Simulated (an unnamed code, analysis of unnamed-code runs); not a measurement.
# Al2O3 (R-3c): Si_Al, q = 0, part 2 of 2

How does the lattice of Al2O3 (R-3c) respond to Si_Al at charge 0, and which states lie at the filling edge? The model is a cell of 80 host atoms with 1 Al taken out and 1 Si put in.

unnamed code; plane-wave PAW DFT, PBE; relaxation and single points of a defect supercell.

So far: The starting structure; Relaxing the atoms, PBE.

### 3. Single point

Level of this step: plane-wave PAW DFT, PBE; single point of a neutral defect supercell on the structure relaxed with PBE; PAW set soft_1 (unnamed code).

This run also reports how far each state near the gap is spread, and the spin density at the nuclei.

q0_M1.point/input.yaml

```yaml
crystal:
  checkpoint: "../q0_M1.relax_smeared.run"
  host: checkpoint
basis:
  ecutwfc: 420
  xc_grid: 2
hamiltonian:
  xc: pbe
  pseudopotentials: { kind: paw, paw: { folder: soft_1 } }
kpoints:
  mp_grid: { grid: [1, 1, 1] }
magnetization:
  spin_polarized: true
  initial_magnetization: 1
  spin_locking: { lock_magnetization: hard }
scf:
  occupations: { method: fermi_dirac, width: 0.01 }
  max_iter: 100
output:
  forces: true
  eigenvalues: true
  charged_corrections:
    epsilon: [3.29, 3.29, 3.26]
    static_epsilon: [9.66, 9.66, 11.75]
    defect_position: [0.426056, 0.426056, 0.426056]
  eigenstates: { localisation: true }
  populations: true
  efg: {}
  band_densities: [{ bands: [v1, v1] }, { bands: [c1, c1] }]
  write_density: true
  write_potential: true
  volumetric_format: npy
  elf: true
checkpoint:
  read: "../q0_M1.relax_smeared.run"
  write: "../q0_M1.point.run"
  compress: false
  write_wavefunctions: false
  write_every: 100000
```

The run is started by

```sh
> dft run input.yaml --threads 4 --pin off --max-ram 11304MiB --backend cpu --events-out ev --progress --plain --runs-dir out
```

Numbers of over 12 decimals in the logs are rounded to 6 here.

The program printed:

```text
[...]
Warning: the atoms were moved onto the symmetric positions of the space group found under crystal.symmetry.tolerance 1.0e-5 (fractional; [...]
Warning: checkpoint.read: the run can stay near the saved state's solution: 11 site(s) moved relative to the saved geometry (max |Δs| = 3.523e-6 fractional); [...]
crystal.checkpoint: the structure is that of <dir>, a `relax` run, at its step 7: its result, under pbe at a charge of 0 e; 80 atoms read, 0 with a starting moment; crystal.structure_sha256 for this input is
[...]
Crystal: 80 atoms, lattice volume = 700.532 Å³
Basis set: ecut = 420 eV, 13721 PW (Γ), exchange–correlation on 144×144×144 points (8 copies of the dense FFT grid, shifted against one another)
Bands: 273, of which v1, the nominal top of the filled ones, is band 193 counted from 1 (192 counted from 0)
Symmetry: 3 space group operations
[...]
k-points: 1
[...]
Starting moments: Σ|m| = 1 μB on 80 of 80 sites; this step starts from the density that it was given
[...]
iter 1 solved again at ethr=1.23e-7 eV; its pass at ethr=3.10e-3 eV (dr2=4.73e-4 eV) is discarded
SCF iter   1: F=—  HF=-44650.534873 eV  |F-HF|=—  |Δ(HF+E_count)|=         —  Δρ=6.76e-7 (↑6.76e-7 ↓5.85e-7)  dr2=8.49e-9  dr2_m=1.17e-10  M=1.000 μB ∫|m|=1.032 μB  β_m=0.30  ethr=1.23e-7  ⟨swp⟩=16.0  Hψ=5300  notcnv=0
eigensolver tolerance schedule: the retry pair's looser diagonalisation over-reported the residual by 55777.91 of it (diagonalisation noise at an unbounded share of the residual, at the tolerance the schedule requests for it); [...]
[...]
SCF iter   2: F=—  HF=-44650.535431 eV  |F-HF|=—  |Δ(HF+E_count)|=   5.58e-4  Δρ=3.62e-7 (↑3.16e-7 ↓3.62e-7)  dr2=2.41e-9  dr2_m=6.26e-11  M=1.000 μB ∫|m|=1.032 μB  β_m=0.28  ethr=2.20e-12  ⟨swp⟩=18.5  Hψ=3859  notcnv=0
SCF iter   3: F=-44650.535431 eV  HF=-44650.535431 eV  |F-HF|=2.62e-10  |Δ(HF+E_count)|=  3.35e-10  Δρ=2.43e-7 (↑2.14e-7 ↓2.43e-7)  dr2=1.12e-9  dr2_m=4.00e-11  M=1.000 μB ∫|m|=1.032 μB  ethr=1.00e-12  ⟨swp⟩=4.0  Hψ=2241  notcnv=0
SCF 1 converged in 3 iterations: F = -44650.535431 eV  dr2 = 1.12e-9
[...]
SCF converged after 3 iterations
Magnetization: 1.0000 μB (193.0000 up, 192.0000 down)
Absolute magnetization: 1.0318 μB (∫|ρ↑−ρ↓|, with the PAW one-centre terms)
[...]
Per-site moments (μB) at R_I (Å): [(0.00402358, 0.764732), (0.020821, 0.736987), (0.00465915, 0.772971), [... 77 left out ...]
Free energy (F): -44650.535431 eV
[...]
Internal energy: -44650.535431 eV  (E = F + TS)
E sigma→0 (E₀):  -44650.535431 eV
Fermi energy:    13.068386 (↑ 14.104411, ↓ 10.231072) eV
[...]
--- Forces (eV/Å), atoms counted from 1 ---
  atom   1  Al     0.00000000    -0.00000000     0.00402008
  atom   2  Si     0.00000000     0.00000000    -0.00196294
  [... 15 atoms left out ...]
  atom  18  O      0.00142545    -0.00262392    -0.00207216
  [... 1 atom left out ...]
  atom  20  O     -0.00145801    -0.00270329     0.00179547
  [... 4 atoms left out ...]
  atom  25  O     -0.00298510     0.00007748    -0.00207216
  atom  26  O     -0.00161211     0.00261432     0.00179547
  [... 6 atoms left out ...]
  atom  33  Al     0.00229538     0.00154853     0.00076555
  [... 13 atoms left out ...]
  atom  47  O      0.00155965     0.00254644    -0.00207216
  [... 1 atom left out ...]
  atom  49  O      0.00307012     0.00008897     0.00179547
  [... 13 atoms left out ...]
  atom  63  Al     0.00019337    -0.00276212     0.00076555
  [... 17 atoms left out ...]
  max |Σ_I F_I| component: 5.44e-6 eV/Å
--- PAW observables at the nuclei: V_zz in 10²¹ V/m², potentials from the cell's mean, atoms counted from 1 ---
  atom   1  Al V_zz =    +1.021504   η = 0.0000   by run symmetry: allowed
            electrostatic potential = -1230.844781 V   contact ρ = 10123.798372 e/Å³   contact ρ_s (e/Å³): all electrons +0.514459, valence +0.525402
  atom   2  Si V_zz =    +0.662346   η = 0.0000   by run symmetry: allowed
[...]
atom  18  O  V_zz =    -4.911410   η = 0.7571   by run symmetry: allowed
[...]
atom  20  O  V_zz =    +6.501274   η = 0.8383   by run symmetry: allowed
[...]
atom  25  O  V_zz =    -4.911410   η = 0.7571   by run symmetry: allowed
[...]
atom  26  O  V_zz =    +6.501274   η = 0.8383   by run symmetry: allowed
[...]
atom  33  Al V_zz =    +0.724143   η = 0.4416   by run symmetry: allowed
[...]
atom  47  O  V_zz =    -4.911410   η = 0.7571   by run symmetry: allowed
[...]
atom  49  O  V_zz =    +6.501274   η = 0.8383   by run symmetry: allowed
[...]
atom  63  Al V_zz =    +0.724143   η = 0.4416   by run symmetry: allowed
[...]
--- Band table (eV) ---
[...]
--- Löwdin populations: 80 sites ---
  site symbol       q [e]    m [muB]
     0     Al      1.7320     0.0177
     1     Si      2.4668     0.0479
  [... 15 atoms left out ...]
    17      O      6.7493     0.0104
  [... 1 atom left out ...]
    19      O      6.7338     0.0115
  [... 4 atoms left out ...]
    24      O      6.7493     0.0104
    25      O      6.7338     0.0115
  [... 6 atoms left out ...]
    32     Al      1.7396     0.0181
  [... 13 atoms left out ...]
    46      O      6.7493     0.0104
  [... 1 atom left out ...]
    48      O      6.7338     0.0115
  [... 13 atoms left out ...]
    62     Al      1.7396     0.0181
  [... 17 atoms left out ...]
  spilling = 0.007652 (of n_electrons = 385.000000)
--- Band densities, each state counted as filled ---
  window                                       electrons  max residual (eV)  cut levels
  bands: [v1, v1]                    1.000000 + 1.000000             9.1e-5           0
  bands: [c1, c1]                    1.000000 + 1.000000             1.5e-4           0
```

Wall time 19 s (4 threads of Arm Neoverse V2, shared host); peak memory 1.4 GiB; 74 s of CPU time.

States next to the filling edge at the first k-point, on the run's own zero (eigenstates.tsv). The participation number counts the atoms that a state is spread over, of 80; bands count from 0.

```
spin  band  energy (eV)  occupation  participation  largest share on  share
down   186        7.149        1.00           33.6               O19   0.06
down   187        7.151        1.00           25.5               O45   0.10
down   188        7.151        1.00           25.5               O17   0.11
down   189        7.328        1.00           49.2               O66   0.03
down   190        7.328        1.00           49.2               O60   0.03
down   191        7.366        1.00           49.7               O19   0.03
down   192       13.095        0.00           75.6               Si2   0.03
down   193       15.241        0.00           11.7               Si2   0.25
down   194       15.654        0.00           72.3               Si2   0.03
down   195       15.805        0.00           68.5               Si2   0.04
down   196       16.240        0.00           73.4              Al72   0.02
  up   187        7.139        1.00           25.6               O45   0.10
  up   188        7.139        1.00           25.6               O17   0.10
  up   189        7.318        1.00           49.1               O59   0.03
  up   190        7.318        1.00           49.1               O36   0.03
  up   191        7.355        1.00           49.6               O19   0.03
  up   192       13.041        1.00           75.0               Si2   0.04
  up   193       15.167        0.00           11.7               Si2   0.25
  up   194       15.601        0.00           71.5               Si2   0.03
  up   195       15.756        0.00           69.8               Si2   0.04
  up   196       16.189        0.00           72.8              Al72   0.02
  up   197       16.269        0.00           38.0              Al54   0.07
```

Under PBE at the zone centre alone, the highest filled state is spin up, spread over 75 of 80 atoms, and the lowest empty one, 0.05 eV above it, is spin down, spread over 76 of 80 atoms.

Valence electrons by atom (Löwdin), nearest atoms first, with the excess over far atoms of the same element, which can also hold differences between inequivalent host sites (the log counts sites from 0):

```
atom  distance from the centre (Å)  electrons  excess
 Si2                          0.04      2.467       -
 O26                          1.76      6.734  -0.057
 O20                          1.77      6.734  -0.057
 O49                          1.77      6.734  -0.057
 O25                          1.93      6.749  -0.042
 O47                          1.93      6.749  -0.042
 O18                          1.94      6.749  -0.042
 Al1                          2.73      1.732  -0.007
```

The atoms' spheres hold 0.42 of the 1 μB, none over 0.03 μB.

Isotropic hyperfine couplings from the contact spin densities (Fermi contact term with core polarisation, no dipolar part), the largest:

```
atom  isotope  distance from the centre (Å)  contact spin density (e/Å³)  A (MHz)
 Si2     29Si                          0.04                         2.75   -362.8
Al71     27Al                          5.80                        0.697    120.5
Al34     27Al                          3.56                        0.621    107.2
Al54     27Al                          3.57                        0.621    107.2
Al64     27Al                          3.56                        0.621    107.2
Al14     27Al                          3.54                        0.601    103.8
Al24     27Al                          3.53                        0.601    103.8
Al44     27Al                          3.54                        0.601    103.8
Al11     27Al                          3.26                        0.599    103.5
Al21     27Al                          3.25                        0.599    103.5
```

Spin density in the ac plane at fractional y = 0.426, through the centre, with atoms of Si and O and Al within 0.45 Å of it.

Ten even steps from '0' (-0.02 × 1e-2 e/Å³) to '9' (1.34 × 1e-2 e/Å³), each cell a mean:
```
11000000011111111110000111112
11000000001101110000000011001
11111100001111111000000001111
12112221000111111111110001111
01122333211000011111111110000
00111223221000000110000111000
31001100011100220000000001001
22000000100000121000002200000
00000002892000000001002520000
00001100495000000011100110000
11111110000011100111110000011
11111001243454210110001110111
11110000157667510000000111111
11001000027766730000000011001
11111100004876752000000001111
11111111001466763101110001111
01111121100001232111111110000
00011001111001200110000111000
31000000001001761000000001001
22000001210000021000002100000
00001001440000000001002410000
00001110120001111112100110000
11111111000011111222110000011
11111001111111111111111110111
```
Columns run along a (10.4 Å), rows up along c (10.4 Å). Atoms in or near the plane, at fractional coordinates: Si at (0.42, 0.43), O at (0.03, 0.22), O at (0.28, 0.13), Al at (0.43, 0.93), O at (0.03, 0.72), O at (0.29, 0.62), Al at (0.93, 0.43), O at (0.53, 0.23), O at (0.78, 0.13), Al at (0.93, 0.93), O at (0.53, 0.72), O at (0.78, 0.63).

Electrostatic potential energy in the ac plane at fractional y = 0.426, through the centre, with atoms of Si and O and Al within 0.45 Å of it. With pseudopotentials it is smooth inside the atoms' cores, unlike the true potential.

Ten even steps from '_' (-24 eV) to '@' (13 eV), each cell a mean:
```
%%@@@@@@@@@@@@@@%%**++####++**@@@@@@@@@@@@@@@@##==**%%**++
++%%@@@@@@@@%%%%%%##++##@@@@++##@@@@@@@@@@%%%%%%****@@@@##
==##@@@@@@@@%%##%%%%##++##%%++++%%@@@@@@%%%%##%%%%++**%%##
==##%%@@@@%%##****##%%##++++==++%%@@@@@@%%****##%%%%**++++
##%%%%@@@@%%##++++**##%%%%######%%@@@@@@%%**++++##%%%%%%##
++%%@@@@@@@@%%##++++**%%%%++==##@@@@@@@@@@##**++**##%%##==
__--%%@@@@@@@@####**##%%%%==__..**@@@@@@@@##****##%%%%##..
..__++%%@@@@%%--..==%%@@@@%%--__::##%%@@@@++__..**%%@@@@**
%%**##%%%%@@%%==____==@@@@@@@@****%%%%%%@@##..__..%%@@@@@@
@@@@@@%%%%%%@@%%--__..%%@@@@@@@@@@%%%%%%@@@@##--::##@@@@@@
@@@@@@@@@@@@@@@@%%++++##%%@@@@@@@@@@@@@@@@@@@@%%**##%%@@@@
@@@@@@@@@@@@@@@@%%**::::==##@@@@@@@@@@@@@@@@%%##++++++**%%
%%@@@@@@@@@@@@@@%%++______..**@@@@@@@@@@@@@@@@##==**%%**++
++%%@@@@@@@@%%%%%%##....**::..##@@@@@@@@@@%%%%%%****@@@@##
==##@@@@@@%%%%####%%**......__++%%@@@@@@%%%%##%%%%++**%%##
==##%%@@@@%%##****##%%**--....++%%@@@@@@%%****##%%%%**++++
##%%@@@@@@%%##++++**%%%%%%****##%%@@@@@@%%**++++**%%%%%%##
++%%@@@@@@@@%%**++++##%%%%==::**%%@@@@@@@@##**++++##%%##==
__--%%@@@@@@%%******##%%%%==____++@@@@@@@@##****####%%##..
....++%%@@@@##::__==%%@@@@%%--__--##%%@@@@++__..**%%@@@@**
%%**##%%%%@@%%==____++@@@@@@@@####%%%%%%@@##..__..%%@@@@@@
@@@@@@%%%%%%@@%%++::==%%@@@@@@@@@@%%%%%%%%@@##--::##@@@@@@
@@@@@@@@@@@@@@@@%%##**##%%@@@@@@@@@@@@@@@@@@@@%%**##%%@@@@
@@@@@@@@@@@@@@@@%%**==++++##@@@@@@@@@@@@@@@@%%##++++++**%%
```
Columns run along a (10.4 Å; values clipped at the 3rd and 97th percentile), rows up along c (10.4 Å). Atoms in or near the plane, at fractional coordinates: Si at (0.42, 0.43), O at (0.03, 0.22), O at (0.28, 0.13), Al at (0.43, 0.93), O at (0.03, 0.72), O at (0.29, 0.62), Al at (0.93, 0.43), O at (0.53, 0.23), O at (0.78, 0.13), Al at (0.93, 0.93), O at (0.53, 0.72), O at (0.78, 0.63).

Valence density in the ac plane at fractional y = 0.426, through the centre, with atoms of Si and O and Al within 0.45 Å of it. It is the smooth field of the valence electrons, not physical close to the nuclei.

Ten steps, logarithmic in the rise over the least value, from '_' (0.0 e/Å³) to '@' (4.5 e/Å³), each cell a mean:
```
::::....::--====----::......::::::....--======--::......::
::--::::::--++++++==--..____::----::::::==++++++--::____..
::--::::::--==++**++--::..__..::::::::::--++**++==--::....
::::::::..::--==++====------::::::::....::--==++==--------
==--........::----------==++++--::......::::--------==++++
##++--....::------::::--++####**==::..::--====--::--==**##
@@%%++--..--++****==----++##@@@@##==::::==******==--==**%%
@@@@##==::--**%%%%##++----++%%@@%%**--::++##@@%%**==::==##
**##**++----++%%@@@@##==::::++**##**==::==**@@@@%%**--::--
::--==--::::--**%%@@%%**--....--====--::::==**%%%%**==....
____..::::..::--++####**==::____....::::..::--++**++==::__
..______..::------==++++==--::..____..::::::::----==--::..
::::....::--==========----------::....--======--::......::
----::::::--++**++++==--::--====--::::::==++++==--::____..
::--::::::::==++**++====------==----::::--++**++==--::....
::::::::..::--==++============----::::::::--==++==--------
==--......::::--------==++**++==--......::::--------==++++
##++--....::====----::==++##%%**==::..::--====--::--==**##
@@%%++--::--++****++----++##@@@@##==::::==******==--==**%%
@@@@##==::--**%%@@%%++----++%%@@%%**--::++##@@%%**==--==##
**##**++----++%%@@@@##==::::==****++--::--**@@@@%%**--::==
::--==--::::--++##%%##++--....::------::::==**%%%%**==....
____..::::....::==****++--..____..........::--++**++==::__
..____....::::::::--==----::....____..::::::::----==--::..
```
Columns run along a (10.4 Å), rows up along c (10.4 Å). Atoms in or near the plane, at fractional coordinates: Si at (0.42, 0.43), O at (0.03, 0.22), O at (0.28, 0.13), Al at (0.43, 0.93), O at (0.03, 0.72), O at (0.29, 0.62), Al at (0.93, 0.43), O at (0.53, 0.23), O at (0.78, 0.13), Al at (0.93, 0.93), O at (0.53, 0.72), O at (0.78, 0.63).

From the caveats of place-levels on the PBE run of this state at the zone centre alone, each cut to its opening words:

- charge 0 (1 μB): its only k-point is the zone centre, where a defect's energies can be off by tenths of an eV or more
- charge 0 (1 μB): flagged: stability check not made

### 4. Outcome

```yaml
charge: 0
total_moment: 1.00 μB, locked in the input
energy_gained_in_the_first_finished_relaxation_of_this_state_as_set_up: 2.03 eV, from the randomly displaced start
largest_displacement_from_the_ideal_sites: 0.11 Å
neighbours_of_si2: O 1.79, O 1.79, O 1.79, O 1.91, O 1.91, O 1.91 Å
move_of_si2_off_its_site: 0.05 Å
highest_filled_state_at_the_first_k_point: spin up, spread over 75 of 80 atoms
lowest_empty_state_at_the_first_k_point: 0.05 eV above it, spin down, spread over 76 of 80 atoms
```

At charge 0 the cell relaxes by 2.03 eV from its start (a figure that depends in part on that start) in its first finished relaxation; after the last one (PBE) atoms stand up to 0.11 Å from the ideal sites; at the first k-point the highest filled state is spread over 75 of 80 atoms and the lowest empty one lies 0.05 eV above it. place-levels (PBE) holds charge 0 at 1 μB, and puts (+1/0) at 5.48 eV above the valence top, with a gap of 5.85 eV. The energy fell by 2.035 eV from the randomly displaced start; against the sites as typed, O20 ends farthest off, by 0.11 Å, once the mean shift is taken out. Under PBE the spin or a carrier reads as spread out; as far as it is, those hyperfine couplings shrink as the cell grows and aren't those of a centre alone. What this leaves open: sampling at the zone centre alone can move energies of charged and open-shell states by tenths of an eV or more in cells of this size; PBE makes the gap too small and tends to spread out bound carriers.

[Logs are printed without paths, hosts, clocks, repeated set-up lines and the standing remarks that a program may print on its own settings, such as how far it seeks lower states.]

[Hosts, paths, dates, database ids (printed as entryN), source tags and the programs' standing remarks are cut or masked in the printed files.]

[A defect's name tells the site on which it was built; relaxed atoms can leave that site.]

[For some hosts the program warned that the k-mesh of the response run may be too coarse for force constants and the static dielectric constant; such warnings are not shown here.]
